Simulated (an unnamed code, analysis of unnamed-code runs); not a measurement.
# Ge3N4 (P6_3/m), nudged elastic band: V_N hop (2.9 Å) (q = +3), part 2 of 4

Wanted: path and barrier of a jump of N in Ge3N4 (P6_3/m) at charge +3. The case: V_N hop (2.9 Å), in a cell of 56 host atoms with 1 N taken out.

unnamed code; plane-wave PAW DFT, PBEsol; nudged elastic band between two relaxed defect structures at fixed charge in a uniform background.

So far: The structure; Relaxation of the start point, charge +3.

## 3. Relaxation of the end point, charge +3

Level of this step: plane-wave PAW DFT, PBEsol; relaxation of all atoms of a defect supercell at fixed charge in a uniform background (unnamed code).

The end point is relaxed in the same cell; its occupations differ from the start's, which matters only where levels are partly filled. Atoms more than 3.2 Å from the middle of the hop start where the first relaxation left them, the nearer ones on or close to their ideal places, with small random displacements. A width of 0.01 eV lets levels that lie close at the Fermi energy share an electron.

A first try with fixed occupations did not converge, so this run has a small smearing.

Contents of qp3.end_smeared/input.yaml:

```yaml
crystal:
  lattice:
    - [8.05628999, -3.0e-08, 0.0]
    - [-4.02814497, 6.97695181, 0.0]
    - [0.0, 0.0, 12.33873077]
  atoms:
    - { symbol: Ge, position: [0.83097152, 0.23755612, 0.18611434] }
    - { symbol: Ge, position: [0.59395591, 0.82964145, 0.0625043] }
    - { symbol: Ge, position: [0.23654133, 0.40490387, 0.06253075] }
    - { symbol: Ge, position: [0.76291159, 0.592434, 0.18614444] }
    - { symbol: Ge, position: [0.40795565, 0.1693084, 0.18614528] }
    - { symbol: Ge, position: [0.16907683, 0.7622336, 0.06252875] }
    - { symbol: "N", position: [0.66745672, 0.33338317, 0.19107646] }
    - { symbol: "N", position: [0.33299982, 0.6653025, 0.06253102] }
    - { symbol: "N", position: [0.66763598, 0.97337396, 0.18784311] }
    - { symbol: "N", position: [0.69603596, 0.66941971, 0.06252017] }
    - { symbol: "N", position: [0.97486421, 0.3043032, 0.06252727] }
    - { symbol: "N", position: [0.02555524, 0.6935755, 0.18801196] }
    - { symbol: "N", position: [0.33209371, 0.02550257, 0.06252168] }
    - { symbol: "N", position: [0.30569522, 0.33030904, 0.18802413] }
    - { symbol: Ge, position: [0.83892935, 0.25261038, 0.43274451] }
    - { symbol: Ge, position: [0.59130391, 0.83068391, 0.31117314] }
    - { symbol: Ge, position: [0.23977969, 0.40715247, 0.31133892] }
    - { symbol: Ge, position: [0.74772218, 0.58630903, 0.4329434] }
    - { symbol: Ge, position: [0.40659207, 0.16939686, 0.4375] }
    - { symbol: Ge, position: [0.16802391, 0.75850489, 0.31141206] }
    - { symbol: "N", position: [0.66729533, 0.33379614, 0.44241542] }
    - { symbol: "N", position: [0.33280861, 0.66493551, 0.33491742] }
    - { symbol: "N", position: [0.66962347, 0.97424692, 0.4375] }
    - { symbol: "N", position: [0.683966, 0.66293461, 0.31059066] }
    - { symbol: "N", position: [0.98012295, 0.31646674, 0.31073549] }
    - { symbol: "N", position: [0.02575308, 0.69537655, 0.4375] }
    - { symbol: "N", position: [0.33822609, 0.02001725, 0.31054339] }
    - { symbol: "N", position: [0.29919311, 0.31209465, 0.43552631] }
    - { symbol: Ge, position: [0.83904653, 0.2527538, 0.69224996] }
    - { symbol: Ge, position: [0.59340793, 0.83060314, 0.5625] }
    - { symbol: Ge, position: [0.20384361, 0.32365394, 0.56252443] }
    - { symbol: Ge, position: [0.74766312, 0.5862744, 0.69205752] }
    - { symbol: Ge, position: [0.40659207, 0.16939686, 0.6875] }
    - { symbol: Ge, position: [0.16939686, 0.76280478, 0.5625] }
    - { symbol: "N", position: [0.66733381, 0.33380579, 0.68250695] }
    - { symbol: "N", position: [0.66962347, 0.97424692, 0.6875] }
    - { symbol: "N", position: [0.68566344, 0.66472729, 0.56249447] }
    - { symbol: "N", position: [0.97808823, 0.31286479, 0.56249201] }
    - { symbol: "N", position: [0.02575308, 0.69537655, 0.6875] }
    - { symbol: "N", position: [0.333333, -0.333333, 0.5625] }
    - { symbol: "N", position: [0.29993536, 0.31293229, 0.689411] }
    - { symbol: Ge, position: [0.83107901, 0.23770171, 0.93890561] }
    - { symbol: Ge, position: [0.59137576, 0.83083319, 0.8138178] }
    - { symbol: Ge, position: [0.2399323, 0.40726081, 0.81371287] }
    - { symbol: Ge, position: [0.76282393, 0.59245153, 0.93889448] }
    - { symbol: Ge, position: [0.4079745, 0.16925729, 0.93891689] }
    - { symbol: Ge, position: [0.16792519, 0.75843634, 0.81360711] }
    - { symbol: "N", position: [0.66745112, 0.33341572, 0.9334704] }
    - { symbol: "N", position: [0.33282641, 0.66501348, 0.79030079] }
    - { symbol: "N", position: [0.66742871, 0.97348984, 0.93720352] }
    - { symbol: "N", position: [0.68431668, 0.66335059, 0.81440964] }
    - { symbol: "N", position: [0.98025531, 0.31642793, 0.81426065] }
    - { symbol: "N", position: [0.02550211, 0.69336654, 0.93701243] }
    - { symbol: "N", position: [0.33794254, 0.01999101, 0.81445007] }
    - { symbol: "N", position: [0.30592204, 0.33048844, 0.93702479] }
total_charge: 3
basis:
  ecutwfc: 420
  xc_grid: 2
hamiltonian:
  xc: pbesol
kpoints:
  mp_grid: { grid: [1, 1, 1], shift: [0.25, 0.25, 0.25] }
scf:
  occupations: { method: fermi_dirac, width: 0.01 }
  max_iter: 150
output:
  forces: true
relax:
  f_tol: 0.02
  max_steps: 70
  random_displacement: { amplitude: 0.01, seed: 2578 }
```

Started as:

```sh
$ dft run input.yaml --threads 4 --pin off --max-ram 14131MiB --backend cpu --events-out ev --progress --plain --runs-dir out
```

Numbers of over 12 decimals in the logs are rounded to 6 here.

Log:

```text
[...]
Crystal: 55 atoms, lattice volume = 693.540 Å³
Basis set: ecut = 420 eV, 13655 PW (Γ), exchange–correlation on 108×108×180 points (8 copies of the dense FFT grid, shifted against one another)
Bands: 299, of which v1, the nominal top of the filled ones, is band 244 counted from 1 (243 counted from 0)
Symmetry: 1 space group operations
k-points: 1
[...]
SCF iter   1: F=—  HF=-113849.433967 eV  |F-HF|=—  |Δ(HF+E_count)|=         —  Δρ=3.58e-2  dr2=1.48e1  ethr=1.77e-3  ⟨swp⟩=6.0  Hψ=1064  notcnv=0  defer=26
[...]
SCF iter  20: F=-113846.465476 eV  HF=-113846.465479 eV  |F-HF|=2.28e-6  |Δ(HF+E_count)|=   1.00e-6  Δρ=1.56e-5  dr2=3.22e-6  ethr=2.05e-9  ⟨swp⟩=2.0  Hψ=650  notcnv=0
SCF 1 converged in 20 iterations: F = -113846.465476 eV  dr2 = 3.22e-6
[...]
max |Σ_I F_I| component: 3.89e-5 eV/Å
--- Relaxed structure (23 steps of the walk, 20 accepted, 0 SCFs on fresh bases) ---
  F+E_penalty+E_count = -113849.95927124 eV   max|allowed force component| = 1.113e-2 eV/Å
  atoms:
    - { symbol: Ge, position: [0.827530, 0.236309, 0.186294] }
    - { symbol: Ge, position: [0.590820, 0.828297, 0.062449] }
    [... 16 atoms left out ...]
    - { symbol: Ge, position: [0.433109, 0.193949, 0.409216] }
    [... 2 atoms left out ...]
    - { symbol: N, position: [0.331463, 0.661332, 0.318920] }
    - { symbol: N, position: [0.663876, 0.979123, 0.438779] }
    [... 2 atoms left out ...]
    - { symbol: N, position: [0.027113, 0.704681, 0.440312] }
    [... 3 atoms left out ...]
    - { symbol: Ge, position: [0.592816, 0.835423, 0.562453] }
    [... 2 atoms left out ...]
    - { symbol: Ge, position: [0.432782, 0.193743, 0.715474] }
    - { symbol: Ge, position: [0.105432, 0.637002, 0.562461] }
    [... 1 atom left out ...]
    - { symbol: N, position: [0.664183, 0.979102, 0.686124] }
    [... 2 atoms left out ...]
    - { symbol: N, position: [0.027033, 0.704602, 0.684581] }
    - { symbol: N, position: [0.337439, -0.342270, 0.562384] }
    [... 15 atoms left out ...]
[key lines of the parts left out:]
SCF converged after 6 iterations
Free energy (F): -113849.959271 eV
Fermi energy:    9.041322 eV
```

It took 4.1 min on 4 threads of Arm Neoverse V2, shared host; peak memory 1.4 GiB; 16 min of CPU time.

The steps of the relaxation (22 of 23):

| step | energy less that of the first step (eV) | largest force component (eV/Å) |
| --- | --- | --- |
| 1 | 0.0000 | 2.6379 |
| 2 | -1.4383 | 2.3803 |
| 3 | -2.2223 | 1.3039 |
| 4 | -2.5874 | 0.9278 |
| 5 | -2.8491 | 0.8873 |
| 6 | -3.0762 | 0.5345 |
| 7 | -3.0938 | 1.3829 |
| 8 | -2.7895 | 1.6578 |
| 9 | -3.1700 | 0.5101 |
| 10 | -3.1701 | 0.2853 |
| 11 | -3.1912 | 0.0312 |
| 13 | -3.1923 | 0.0339 |
| 14 | -3.1945 | 0.0713 |
| 15 | -3.2133 | 0.3354 |
| 16 | -3.1606 | 0.8951 |
| 17 | -3.3300 | 0.6022 |
| 18 | -3.4155 | 0.5308 |
| 19 | -3.2554 | 1.0112 |
| 20 | -3.4842 | 0.1446 |
| 21 | -3.4901 | 0.1742 |
| 22 | -3.4934 | 0.0425 |
| 23 | -3.4938 | 0.0111 |

Relaxation steps 8, 16, 19 were tried and not accepted.

The atoms that moved most (Å, from the sites as typed, ahead of the random displacement):

| atom | dx | dy | dz | length |
| --- | --- | --- | --- | --- |
| Ge34 | -0.008 | -0.878 | 0.000 | 0.878 |
| Ge31 | 0.177 | 0.561 | 0.000 | 0.588 |
| Ge19 | 0.115 | 0.171 | -0.348 | 0.405 |
| Ge33 | 0.113 | 0.170 | 0.346 | 0.402 |
| N38 | 0.002 | 0.227 | 0.001 | 0.227 |
| N22 | 0.004 | -0.025 | -0.197 | 0.198 |
| N49 | 0.004 | -0.025 | 0.194 | 0.195 |
| Ge18 | 0.057 | 0.147 | 0.053 | 0.167 |

Neighbours of N40 at the end:

| atom | distance (Å) |
| --- | --- |
| Ge34 | 1.791 |
| Ge31 | 1.825 |
| Ge30 | 1.827 |
| N38 | 2.648 |
| N37 | 2.745 |
| N22 | 3.005 |
| N49 | 3.006 |
| N23 | 3.023 |
| N36 | 3.025 |

Among the atoms that came to bonding distance: Ge31–N40 1.83 Å (from 2.42); Ge34–N38 2.05 Å (from 3.15).

Numbers from this step:

- free energy: -113849.9593 eV
- r.m.s. move of the farther half of the atoms: 0.04005 Å
- largest move from the ideal geometry of this structure, a common shift of the far atoms taken out: 0.8684 Å

The relaxation gained 3.494 eV and ended with a largest force component of 0.011 eV/Å. The end lies 0.788 eV above the start.

(Part 2 of 4 ends here.)

[Logs are printed without paths, hosts, clocks, repeated set-up lines and the standing remarks that a program may print on its own settings, such as how far it seeks lower states.]

[Hosts, paths, dates, database ids (printed as entryN), source tags and the programs' standing remarks are cut or masked in the printed files.]
